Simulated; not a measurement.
**Cost against accuracy in the optics of Al2O3 (Corundum)**

How far do the settings move the optical read-outs of Al2O3 (Corundum)?

Program: an electronic-structure code. Level of theory: DFT, PBE, plane-wave PAW, default files, scalar-relativistic, independent-particle optical response without local fields. Results are calculated unless marked as measured.

Experimental background.

For Al2O3, corundum (500 um thick double-side polished bare wafer, 300 K), “Measurement of optical constants of TiN and TiN/Ti/TiN multilayer films for microwave kinetic inductance photon-number-resolving detectors” (2018, arxiv:1802.06737) gives, by spectrophotometer reflectance and transmittance with transfer-matrix analysis: refractive index (n, approximately wavelength independent over 400-2000 nm, normal …) 1.75 [single wavelength-independent value for 400-2000 nm, dispersion neglected; derived from R …].

This is a report of a sequence of runs, with most program output left out.

**1. Set-up**

The structure is trigonal, space group R-3c (No. 167). The conventional cell has a = 4.760 Å, b = 4.760 Å, c = 12.996 Å, α = 90.00°, β = 90.00°, γ = 120.00°. Nearest to Al lie 6 O at 1.85 to 1.97 Å. Nearest to O lie 4 Al at 1.85 to 1.97 Å. Farther neighbours and most contacts between anions are not listed.

**2. Spectrum**

With the density converged, the vertical transitions are summed over the zone.

File input.yaml:

```yaml
crystal:
  lattice:
    - [2.38025, 1.3742379782, 4.3318666667]
    - [-2.38025, 1.3742379782, 4.3318666667]
    - [0.0, -2.7484759565, 4.3318666667]
  atoms:
    - { symbol: Al, position: [0.85216, 0.85216, 0.85216] }
    - { symbol: Al, position: [0.64784, 0.64784, 0.64784] }
    - { symbol: Al, position: [0.14784, 0.14784, 0.14784] }
    - { symbol: Al, position: [0.35216, 0.35216, 0.35216] }
    - { symbol: O, position: [0.05668, 0.75, 0.44332] }
    - { symbol: O, position: [0.75, 0.44332, 0.05668] }
    - { symbol: O, position: [0.44332, 0.05668, 0.75] }
    - { symbol: O, position: [0.94332, 0.25, 0.55668] }
    - { symbol: O, position: [0.25, 0.55668, 0.94332] }
    - { symbol: O, position: [0.55668, 0.94332, 0.25] }
kpoints:
  mp_grid: { grid: [6, 6, 6] }
scf:
  occupations: { method: fixed }
hamiltonian:
  xc: pbe
  pseudopotentials: { kind: paw }
output:
  optics:
    e_range: [0, 14]
    de: 0.05
    sigma: 0.1
    nscf_kmesh: { grid: [6, 6, 6] }
    bands: { spectra_wanted_up_to: 14 }
```

Run with:

```console
> dft run input.yaml --threads 4 --pin off --max-ram 8192MiB --backend cpu --events-out ev --progress --plain --runs-dir out
```

It took 30 s on 4 threads of Intel Xeon at 2.70GHz, shared host; peak memory 1.1 GiB; 1.9 min of CPU time.

Numbers from this step:

```
electronic dielectric constant ε∞, mean over x, y and z (by symmetry where fewer were run) : 3.311
absorption onset, first axis (α over 10⁴ cm⁻¹, or the direct gap if that lies higher)      : 6.238 eV
main peak of Im epsilon, first axis                                                        : 11.24 eV
least direct gap on the mesh                                                               : 6.217 eV
bands summed                                                                               : 55
spectra valid up to                                                                        : 23.63 eV
program's estimate of the k-sum error in Im epsilon                                        : 0.12 %
electrons in the f-sum                                                                     : 27.54
```

The Im ε by photon energy; read off at these points:

```csv
photon energy (eV),E ∥ x or y,E ∥ z
6.00,1.1e-5,1.1e-4
6.50,0.380,0.391
7.00,0.594,0.618
7.50,0.749,0.772
8.00,0.931,0.907
8.50,1.09,1.05
9.00,1.29,1.22
9.50,1.69,1.53
10.00,2.89,3.12
10.50,4.09,3.95
11.00,5.25,4.84
11.20,6.17,5.19
11.25,6.20,5.13
11.50,5.95,4.89
12.00,5.00,3.87
12.30,5.54,3.45
12.50,5.30,3.71
13.00,4.33,4.10
13.50,3.64,4.35
13.80,3.77,4.49
14.00,3.70,4.31
```

**3. Scissors of 0.4 eV**

A scissors shift moves all empty bands up rigidly, as a cheap stand-in for the quasiparticle correction.

Edit input.yaml of step 2 so:

```diff
@@ -28,2 +28,3 @@
     sigma: 0.1
+    scissors: 0.4
     nscf_kmesh: { grid: [6, 6, 6] }
```

Wall time 29 s (4 threads); peak memory 1.1 GiB; 1.8 min of CPU time.

Numbers from this step:

| Item | Value |
| --- | --- |
| electronic dielectric constant ε∞, mean over x, y and z (by symmetry where fewer were run) | 3.244 |
| absorption onset, first axis (α over 10⁴ cm⁻¹, or the direct gap if that lies higher) | 6.633 eV |
| main peak of Im epsilon, first axis | 11.64 eV |
| least direct gap on the mesh | 6.617 eV |
| bands summed | 54 |
| spectra valid up to | 23.51 eV |
| electrons in the f-sum | 27.31 |

The runs together, line E ∥ x or y. The Im ε, E ∥ x or y by photon energy; read off at these points:

```csv
photon energy (eV),base run,scissors of 0.4 eV
6.000,1.1e-5,0
6.250,0.0792,0
6.500,0.380,0.00136
6.750,0.500,0.229
7.000,0.594,0.437
7.250,0.676,0.541
7.500,0.749,0.631
7.750,0.845,0.707
8.000,0.931,0.788
8.250,1.01,0.881
8.500,1.09,0.961
8.750,1.18,1.04
9.000,1.29,1.13
9.250,1.44,1.23
9.500,1.69,1.35
9.750,2.74,1.52
10.000,2.89,1.98
10.250,2.84,2.91
10.500,4.09,2.86
10.750,4.74,3.20
11.000,5.25,4.39
11.250,6.20,4.90
11.500,5.95,5.78
11.650,5.34,6.20
11.750,4.93,6.09
12.000,5.00,5.56
12.250,5.42,4.62
12.300,5.54,4.62
12.500,5.30,5.23
12.750,4.68,5.54
13.000,4.33,4.99
13.250,3.73,4.62
13.500,3.64,4.00
13.750,3.74,3.68
14.000,3.70,3.64
```

ε∞ goes from 3.31 to 3.24, the least direct gap goes from 6.22 to 6.62 eV, the onset goes from 6.24 to 6.63 eV and the main peak goes from 11.2 to 11.6 eV, at about the same cost.

**4. Scissors of 0.8 eV**

The gap is opened by hand; the transitions move up and the static response falls.

Edit input.yaml of step 3 so:

```diff
@@ -28,3 +28,3 @@
     sigma: 0.1
-    scissors: 0.4
+    scissors: 0.8
     nscf_kmesh: { grid: [6, 6, 6] }
```

Elapsed: 30 s, on 4 threads; peak memory 1.1 GiB.

This step gave:

```
electronic dielectric constant ε∞, mean over x, y and z (by symmetry where fewer were run) : 3.180
absorption onset, first axis (α over 10⁴ cm⁻¹, or the direct gap if that lies higher)      : 7.030 eV
main peak of Im epsilon, first axis                                                        : 12.04 eV
least direct gap on the mesh                                                               : 7.017 eV
bands summed                                                                               : 53
spectra valid up to                                                                        : 23.54 eV
electrons in the f-sum                                                                     : 27.05
```

The runs together, line E ∥ x or y. Table of Im ε, E ∥ x or y by photon energy; read off at these points:

```csv
photon energy (eV),base run,scissors of 0.8 eV
6.00,1.1e-5,0
6.50,0.380,0
7.00,0.594,0.0300
7.50,0.749,0.481
8.00,0.931,0.661
8.50,1.09,0.827
9.00,1.29,0.995
9.50,1.69,1.16
10.00,2.89,1.40
10.50,4.09,2.51
11.00,5.25,2.82
11.25,6.20,3.85
11.50,5.95,4.65
12.00,5.00,6.17
12.30,5.54,5.95
12.50,5.30,5.13
13.00,4.33,5.27
13.50,3.64,4.75
14.00,3.70,3.80
```

ε∞ goes from 3.31 to 3.18, the least direct gap goes from 6.22 to 7.02 eV, the onset goes from 6.24 to 7.03 eV and the main peak goes from 11.2 to 12.0 eV, at about the same cost.

**5. Scissors of 1.2 eV**

Edit input.yaml of step 4 so:

```diff
@@ -28,3 +28,3 @@
     sigma: 0.1
-    scissors: 0.8
+    scissors: 1.2
     nscf_kmesh: { grid: [6, 6, 6] }
```

The job ended after 29 s (4 threads; peak memory 1.1 GiB).

Numbers from this step:

* electronic dielectric constant ε∞, mean over x, y and z (by symmetry where fewer were run): 3.121
* absorption onset, first axis (α over 10⁴ cm⁻¹, or the direct gap if that lies higher): 7.426 eV
* main peak of Im epsilon, first axis: 12.44 eV
* least direct gap on the mesh: 7.417 eV
* bands summed: 52
* spectra valid up to: 21.87 eV
* electrons in the f-sum: 26.78

The Im ε, E ∥ x or y has structure finer than the step of the table below, so its rows give means over 0.5 eV, whole bins alone (the curve runs from 0 to 14 eV). Peaks (eV: height): base run 11.25: 6.20, 12.30: 5.54; scissors of 1.2 eV 12.45: 6.20, 13.50: 5.54.

The runs together, line E ∥ x or y. The Im ε, E ∥ x or y by photon energy; means over each step:

```csv
photon energy (eV),base run,scissors of 1.2 eV
5.5,0,0
6.0,0.00790,0
6.5,0.348,0
7.0,0.593,8.8e-6
7.5,0.755,0.172
8.0,0.930,0.518
8.5,1.09,0.690
9.0,1.30,0.862
9.5,1.85,1.03
10.0,2.87,1.21
10.5,3.92,1.50
11.0,5.40,2.63
11.5,5.77,3.25
12.0,4.98,4.82
12.5,5.20,6.01
13.0,4.27,5.02
13.5,3.67,5.35
```

ε∞ goes from 3.31 to 3.12, the least direct gap goes from 6.22 to 7.42 eV, the onset goes from 6.24 to 7.43 eV and the main peak goes from 11.2 to 12.4 eV, at about the same cost.

**6. Scissors of 1.6 eV**

Edit input.yaml of step 5 so:

```diff
@@ -28,3 +28,3 @@
     sigma: 0.1
-    scissors: 1.2
+    scissors: 1.6
     nscf_kmesh: { grid: [6, 6, 6] }
```

Run time: 28 s. Hardware: 4 threads; peak memory 1.1 GiB.

This step gave:

| Property | Result |
| --- | --- |
| electronic dielectric constant ε∞, mean over x, y and z (by symmetry where fewer were run) | 3.065 |
| absorption onset, first axis (α over 10⁴ cm⁻¹, or the direct gap if that lies higher) | 7.823 eV |
| main peak of Im epsilon, first axis | 12.84 eV |
| least direct gap on the mesh | 7.817 eV |
| bands summed | 51 |
| spectra valid up to | 22.27 eV |
| electrons in the f-sum | 26.47 |

The Im ε, E ∥ x or y has structure finer than the step of the table below, so its rows give means over 0.5 eV, whole bins alone (the curve runs from 0 to 14 eV). Peaks (eV: height): base run 11.25: 6.20, 12.30: 5.54; scissors of 1.6 eV 12.85: 6.20.

The runs together, line E ∥ x or y. Table of Im ε, E ∥ x or y by photon energy; means over each step:

```csv
photon energy (eV),base run,scissors of 1.6 eV
5.5,0,0
6.0,0.00790,0
6.5,0.348,0
7.0,0.593,0
7.5,0.755,5.5e-4
8.0,0.930,0.259
8.5,1.09,0.557
9.0,1.30,0.722
9.5,1.85,0.896
10.0,2.87,1.06
10.5,3.92,1.25
11.0,5.40,1.63
11.5,5.77,2.80
12.0,4.98,3.56
12.5,5.20,5.10
13.0,4.27,5.97
13.5,3.67,4.95
```

ε∞ goes from 3.31 to 3.06, the least direct gap goes from 6.22 to 7.82 eV, the onset goes from 6.24 to 7.82 eV and the main peak goes from 11.2 to 12.8 eV, at about the same cost.

**7. Scissors of 2 eV**

Edit input.yaml of step 6 so:

```diff
@@ -28,3 +28,3 @@
     sigma: 0.1
-    scissors: 1.6
+    scissors: 2.0
     nscf_kmesh: { grid: [6, 6, 6] }
```

It took 26 s on 4 threads; peak memory 1 GiB.

Numbers from this step:

```
electronic dielectric constant ε∞, mean over x, y and z (by symmetry where fewer were run) : 3.012
absorption onset, first axis (α over 10⁴ cm⁻¹, or the direct gap if that lies higher)      : 8.220 eV
main peak of Im epsilon, first axis                                                        : 13.24 eV
least direct gap on the mesh                                                               : 8.217 eV
bands summed                                                                               : 50
spectra valid up to                                                                        : 22.02 eV
program's estimate of the k-sum error in Im epsilon                                        : 0.13 %
electrons in the f-sum                                                                     : 26.13
```

The runs together, line E ∥ x or y. The Im ε, E ∥ x or y by photon energy; read off at these points:

```csv
photon energy (eV),base run,scissors of 2 eV
6.000,1.1e-5,0
6.250,0.0792,0
6.500,0.380,0
6.750,0.500,0
7.000,0.594,0
7.250,0.676,0
7.500,0.749,0
7.750,0.845,0
8.000,0.931,1.1e-5
8.250,1.01,0.0791
8.500,1.09,0.380
8.750,1.18,0.500
9.000,1.29,0.594
9.250,1.44,0.676
9.500,1.69,0.749
9.750,2.74,0.845
10.000,2.89,0.931
10.250,2.84,1.01
10.500,4.09,1.09
10.750,4.74,1.18
11.000,5.25,1.29
11.250,6.20,1.44
11.500,5.95,1.69
11.750,4.93,2.74
12.000,5.00,2.89
12.250,5.42,2.84
12.300,5.54,2.96
12.500,5.30,4.09
12.750,4.68,4.74
13.000,4.33,5.25
13.250,3.73,6.20
13.500,3.64,5.95
13.750,3.74,4.93
14.000,3.70,5.00
```

ε∞ goes from 3.31 to 3.01, the least direct gap goes from 6.22 to 8.22 eV and the onset goes from 6.24 to 8.22 eV, at about the same cost.

**8. The ladder**

Times are for 4 threads of Intel Xeon at 2.70GHz, shared host. Results by setting:

```csv
no.,run,least direct gap on the mesh (eV),"absorption onset, first axis (α over 10⁴ cm⁻¹, or the direct gap if that lies higher) (eV)","electronic dielectric constant ε∞, mean over x, y and z (by symmetry where fewer were run)",time,memory (GiB)
1,spectrum,6.217,6.238,3.311,30 s,1.1
2,scissors of 0.4 eV,6.617,6.633,3.244,29 s,1.1
3,scissors of 0.8 eV,7.017,7.030,3.180,30 s,1.1
4,scissors of 1.2 eV,7.417,7.426,3.121,29 s,1.1
5,scissors of 1.6 eV,7.817,7.823,3.065,28 s,1.1
6,scissors of 2 eV,8.217,8.220,3.012,26 s,1.0
```

**9. Outcome**

| Quantity | Value |
| --- | --- |
| electronic dielectric constant ε∞, mean over x, y and z (by symmetry where fewer were run) (independent particles) | 3.31 |
| absorption onset, first axis (α over 10⁴ cm⁻¹, or the direct gap if that lies higher) | 6.24 eV |
| main peak of Im epsilon, first axis | 11.2 eV |

**Reading.** ε∞ moves most in “scissors of 2 eV” (-9 %), “scissors of 1.6 eV” (-7 %) and “scissors of 1.2 eV” (-6 %). The absorption coefficient passes 10⁴ cm⁻¹ at 6.24 eV, in the ultraviolet, so the visible is passed. Across the runs of step 8 the least direct gap on the mesh runs from 6.22 eV (spectrum) to 8.22 eV (scissors of 2 eV). Excitons and phonon-assisted transitions are missing, and so are local fields; PBE gaps are as a rule too small, which pulls the onset down and ε∞ up. In the base run ε includes the program's bounded estimate of what the bands above those summed add.

Calculation against experiment:

```
                     quantity  measured  PBE, no local fields
refractive index (at 2000 nm)      1.75         1.83 (+4.3 %)
```

Measured values from arxiv:1802.06737 (2018).

Verdict: The refractive index is off by +4.3 %: good agreement. No cell relaxation is part of this session.

[Logs are printed without paths, hosts, clocks, repeated set-up lines and the standing remarks that a program may print on its own settings, such as how far it seeks lower states.]

[Hosts, paths, dates, database ids (printed as entryN), source tags and the programs' standing remarks are cut or masked in the printed files.]
